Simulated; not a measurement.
# Lattice dynamics of Ca (Fm-3m, 1 atom in the cell), part 2 of 2

Task: relax Ca (Fm-3m, 1 atom in the cell), then find its harmonic phonons.

DFT PBEsol, scalar-relativistic, plane waves, PAW.

So far. Step 3 (Tight relaxation): The forces vanish by symmetry and the pressure is -0.006 GPa, within the tolerances set. The cell now holds 40.56 Å³/atom. The relaxed cell has a = 5.454 Å (conventional setting).

## Step 4: Phonons on a q mesh

Stability and thermal properties need the whole zone. Linear response on a 4×4×4 q mesh gives force constants as far as a supercell of that size would.

File input.yaml:

```yaml
crystal:
  lattice:
    - [0.0, 2.7270962921, 2.7270962921]
    - [2.7270962921, 0.0, 2.7270962921]
    - [2.7270962921, 2.7270962921, 0.0]
  atoms:
    - { symbol: Ca, position: [0.0, 0.0, 0.0] }
kpoints:
  mp_grid: { grid: [16, 16, 16] }
hamiltonian:
  xc: pbesol
scf:
  occupations: { method: methfessel_paxton, width: 0.2 }
output:
  eigenvalues: true
phonons:
  method: dfpt
  qmesh: [4, 4, 4]
  temperatures: { t_max: 1000, t_step: 50 }
  qpath:
    path:
      - [[0.0, 0.0, 0.0], [0.5, 0.0, 0.5], [0.625, 0.25, 0.625]]
      - [[0.375, 0.375, 0.75], [0.0, 0.0, 0.0], [0.5, 0.5, 0.5], [0.5, 0.25, 0.75], [0.5, 0.0, 0.5]]
    npoints: 10
```

Run with:

```bash
dft run input.yaml --threads 4 --pin off --max-ram 7168MiB --backend cpu --events-out ev --progress --plain --runs-dir out
```

Numbers of over 12 decimals in the logs are rounded to 6 here.

Output:

```text
[...]
Crystal: 1 atoms, lattice volume = 40.563 Å³
Basis set: ecut = 420 eV, 821 PW (Γ), exchange–correlation on 54×54×54 points (8 copies of the dense FFT grid, shifted against one another)
Bands: 9, of which v1, the nominal top of the filled ones, is band 5 counted from 1 (4 counted from 0)
Symmetry: 48 space group operations
k-points: 145 of 4096
[...]
SCF iter   1: F=—  HF=-1793.733640 eV  |F-HF|=—  |Δ(HF+E_count)|=         —  Δρ=2.12e-3  dr2=1.72e-3  ethr=1.77e-3  ⟨swp⟩=5.4  Hψ=10097  notcnv=0
[...]
SCF iter   7: F=-1793.732982 eV  HF=-1793.732982 eV  |F-HF|=4.55e-13  |Δ(HF+E_count)|=  6.82e-12  S|Δr|=    0.00e0  Δρ=2.31e-8  dr2=1.16e-13  ethr=1.00e-12  ⟨swp⟩=5.0  Hψ=4628  notcnv=0
SCF 1 converged in 7 iterations: F = -1793.732982 eV  dr2 = 1.16e-13
[...]
NSCF: frozen V_eff on 145 k-points
[...]
DFPT response loops at q = (0, 0, 0) (fractional): preconditioner auto → Kerker (q_TF=auto, 2.160 Å⁻¹) (partly filled bands, converged f_vac=0.000); β = 1.00, the filter's whole step (`scf.mixing.beta` (0.50) is not read by the response loops under this deck's `scf.mixing.preconditioner`; to damp them name `kerker` or `kerker_dos`, under which they read `scf.mixing.beta`, and type it under 1.00, their step now; both keys bind the ground state too); Broyden in place of MSR1
[...]
SCF converged after 7 iterations
[...]
Free energy (F): -1793.732982 eV
[...]
Internal energy: -1793.729605 eV  (E = F + TS)
E sigma→0 (E₀):  -1793.732138 eV
Entropy (-TS):   -0.003378 eV (-3.378 meV/atom)
Fermi energy:    5.153704 eV
[...]
--- Band table (eV; the first three rows and the last of 145) ---
[...]
--- Phonons (Γ-DFPT): 1 representative perturbation + reference (Σ response iterations 3) ---
  ASR residual: 1.088e-5 → 0.000e0 eV/Å²; symmetrization residual: 1.184e-13 eV/Å²
  ASR residual per site (eV/Å²): 1.09e-5
  Γ frequencies (cm⁻¹): 0.00 0.00 0.00
--- Phonons (arbitrary-q DFPT): 8 irreducible q on the 4×4×4 mesh ---
  q = [0.0000, 0.0000, 0.0000] (star 1, of the zone-centre solve; hermiticity 1.24e-9, symmetrization 1.09e-8): 0.00 0.00 0.00
  q = [0.0000, 0.0000, 0.2500] (star 8, 1 solved perturbation on 2176 of 4096 k-point pairs; hermiticity 1.49e-13, symmetrization 2.37e-13): 53.11 53.11 117.52
[...]
q = [0.0000, 0.2500, 0.2500] (star 6, 2 solved perturbations in 1808 linear systems a pass and spin channel, the states on 1160 of 4096 k-point pairs; hermiticity 1.49e-13, symmetrization 1.07e-13): 92.30 92.30 113.79
[...]
sum rule: each row above includes the acoustic sum rule's correction from the zone centre's row sums; it moved no ω² by more than (0.27 cm⁻¹)²
  mesh force constants: q→R imaginary residual 0.00e0; ASR residual 1.088e-5 → 0.000e0 eV/Å²; symmetrization residual 8.882e-16 eV/Å²
  interpolated dispersion: 62 rows × 3 modes
  density of states and harmonic sums: on the 20×20×20 q-mesh, interpolated from the force constants of a 4×4×4 supercell (no non-analytic term)
  largest difference from the sums on the solved wave vectors: F 1.27e-2 eV, S 1.67e-5 and C_V 4.01e-6 eV/K
  zero-point energy: 0.021304 eV/cell   skipped modes (ω ≤ 0): 3   left out of the sums: 1.25e-4 of the cell's modes: C_V's classical limit lies that fraction below 3 k_B per atom; for a crystal, a wire or a layer, F and S can be off by more, and a phonons.interpolated_qmesh denser along its periods is the remedy for the sampling
```

It took 1.8 min on 4 threads of Arm Neoverse V2, shared host; peak memory 3.2 GiB; 6.9 min of CPU time.

Numbers from this step:

| Property | Result |
| --- | --- |
| sum-rule residual before enforcement | 1.09e-5 eV/Å² |
| lowest frequency on the path | 0 cm⁻¹ |
| highest frequency on the path or at a solved wavevector | 170.9 cm⁻¹ |
| mean frequency | 114.6 cm⁻¹ |
| Debye temperature (second moment) | 221 K |
| logarithmic mean frequency | 108.8 cm⁻¹ |
| lowest mode on the q mesh (acoustic modes at Γ apart) | 53.11 cm⁻¹ |
| zero-point energy per atom | 21.3 meV |
| heat capacity at 300 K | 24.27 J/(mol atoms K) |
| vibrational entropy at 300 K | 41.51 J/(mol atoms K) |

Frequencies (cm⁻¹) solved at each irreducible wavevector; negative means imaginary. Frequencies by wavevector, by row:

```tsv
q in reciprocal lattice units	star	mode 1	mode 2	mode 3
0 0 0	1	0	0	0
0 0 0.25	8	53.1	53.1	117.5
0 0 -0.5	4	78.7	78.7	158.1
0 0.25 0.25	6	92.3	92.3	113.8
0 0.25 -0.5	24	107.3	119.9	156.8
0 0.25 -0.25	12	74.4	126.2	137.7
0 -0.5 -0.5	3	131	131	170.9
0.25 -0.5 -0.25	6	110.5	152.8	152.8
```

Interpolated from a 4×4×4 q mesh. The phonon branches at the labelled points (cm⁻¹):

```tsv
point	branch 1	branch 2	branch 3
Γ	0	0	0
halfway	92	92	114
X	131	131	171
halfway	127	133	169
U	115	138	161
jump to K	115	138	161
halfway	52	100	123
Γ	0	0	0
halfway	53	53	118
L	79	79	158
halfway	95	122	156
W	110	153	153
halfway	121	138	166
X	131	131	171
```

The phonon branches as a text plot (rows in cm⁻¹):

```
    167 |           *****                                    ****
    160 |         **     **                      *****      *
    153 |                  *                   **     ******
    146 |        *          *                 *            **
    139 |                ******                         *    **
    132 |       *   *****    ***             *         *       **
    125 |         **   **       *                     *       *
    117 |        *       **    *            *               **
    110 |      *                 *                   *   ***
    103 |       *          *    *                      **
     96 |                                  *        * *
     89 |    ***            *     **               ***
     82 |                    **  *               ***
     75 |    **                           *    **
     68 |   *                  *              *
     61 |   *                     ***        *
     53 |                       *        *  *
     46 |  *                               *
     39 |  *                     *  *
     32 |                            *    *
     25 | *                       ** *  **
     18 | *                         *
     11 |                            *  *
      4 |*                            **
         Γ           X  U|K            Γ         L        W     X
```

Tetrahedra on a 20×20×20 mesh, mean over bins of 2 cm-1. Interpolated from a 4×4×4 q mesh. Table of phonon density of states by wavenumber; read off at these points:

```tsv
wavenumber (cm⁻¹)	phonon density of states (1/cm⁻¹/cell)
1.0	0
5.0	3.0e-5
11.0	2.1e-4
15.0	5.7e-4
19.0	8.8e-4
23.0	0.00143
29.0	0.00215
33.0	0.00277
37.0	0.00338
43.0	0.00451
47.0	0.00539
51.0	0.00634
57.0	0.00794
61.0	0.00925
65.0	0.0109
69.0	0.0128
75.0	0.0167
79.0	0.0224
83.0	0.0245
89.0	0.0263
93.0	0.0275
97.0	0.0289
103.0	0.0312
107.0	0.0329
109.0	0.0341
111.0	0.0326
115.0	0.0283
121.0	0.0268
125.0	0.0270
129.0	0.0277
135.0	0.0306
139.0	0.0305
143.0	0.0258
149.0	0.0278
153.0	0.0438
155.0	0.0645
157.0	0.0579
161.0	0.0164
167.0	0.00828
171.0	6.3e-4
```

Second derivatives of the energy by pair, one row for each kind of neighbour of each atom listed. Each entry sums the pair over the periodic images of the supercell that the q mesh stands for, and in a polar crystal it holds the long-range dipole part too. Force constants by pair, by row:

```tsv
atom	neighbour	distance (Å)	third of the trace (eV/Å²)	along the pair's line (eV/Å²)
Ca1	itself	0	2.092	–
Ca1	Ca	3.857	-0.1884	-0.5155
Ca1	Ca	5.454	0.0439	0.1305
Ca1	Ca	6.68	-0.0044	-0.0202
```

Harmonic thermodynamic functions per atom, from the density of states. Interpolated from a 4×4×4 q mesh. Thermodynamic functions, by row:

```tsv
T (K)	F_vib (meV/atom)	S (J/mol-atom/K)	C_V (J/mol-atom/K)
0	21.3	0	0
50	20.45	5.56	11.24
100	14.64	16.58	19.8
200	-11.13	31.81	23.48
300	-49.43	41.51	24.27
400	-96.27	48.54	24.56
500	-149.5	54.04	24.7
600	-207.9	58.55	24.77
700	-270.7	62.37	24.82
800	-337.1	65.69	24.84
900	-406.7	68.61	24.86
1000	-479.2	71.23	24.88
```

Harmonic mean-square displacement, third of the trace. Interpolated from a 4×4×4 q mesh. Mean square displacements, by row:

```tsv
T (K)	Ca1 U_eq (Å²)
0	0.00417
100	0.00832
300	0.0224
600	0.0443
```

Symmetry leaves 8 wavevectors to solve. The lowest mode among them, the acoustic zeros apart, lies at q = (0, 0, 0.25) and is real, 53.1 cm⁻¹.

## Step 5: Outcome

```json
{
 "space group after relaxation (within 0.01 Å)": "Fm-3m",
 "volume per atom": "40.6 Å³",
 "electronic character": "no gap on this mesh",
 "lowest mode on the q mesh (acoustic modes at Γ apart)": "53.1 cm⁻¹",
 "highest frequency on the path or at a solved wavevector": "171 cm⁻¹",
 "zero-point energy per atom": "21.3 meV",
 "heat capacity at 300 K": "24.3 J/(mol atoms K)",
 "vibrational entropy at 300 K": "41.5 J/(mol atoms K)",
 "Debye temperature (second moment)": "221 K",
 "imaginary modes on the 4×4×4 q mesh": "none"
}
```

The structure is a minimum as far as tested: no mode is imaginary at the 8 irreducible wavevectors of the 4×4×4 mesh, and the softest away from the acoustic zeros lies at 53 cm⁻¹. With no gap, or one that is small against the smearing, the frequencies hang on the k mesh and the smearing, most of all near Kohn anomalies. These are harmonic frequencies at zero temperature: anharmonic shifts, linewidths and thermal expansion are left out.

[Logs are printed without paths, hosts, clocks, repeated set-up lines and the standing remarks that a program may print on its own settings, such as how far it seeks lower states.]

[Hosts, paths, dates, database ids (printed as entryN), source tags and the programs' standing remarks are cut or masked in the printed files.]
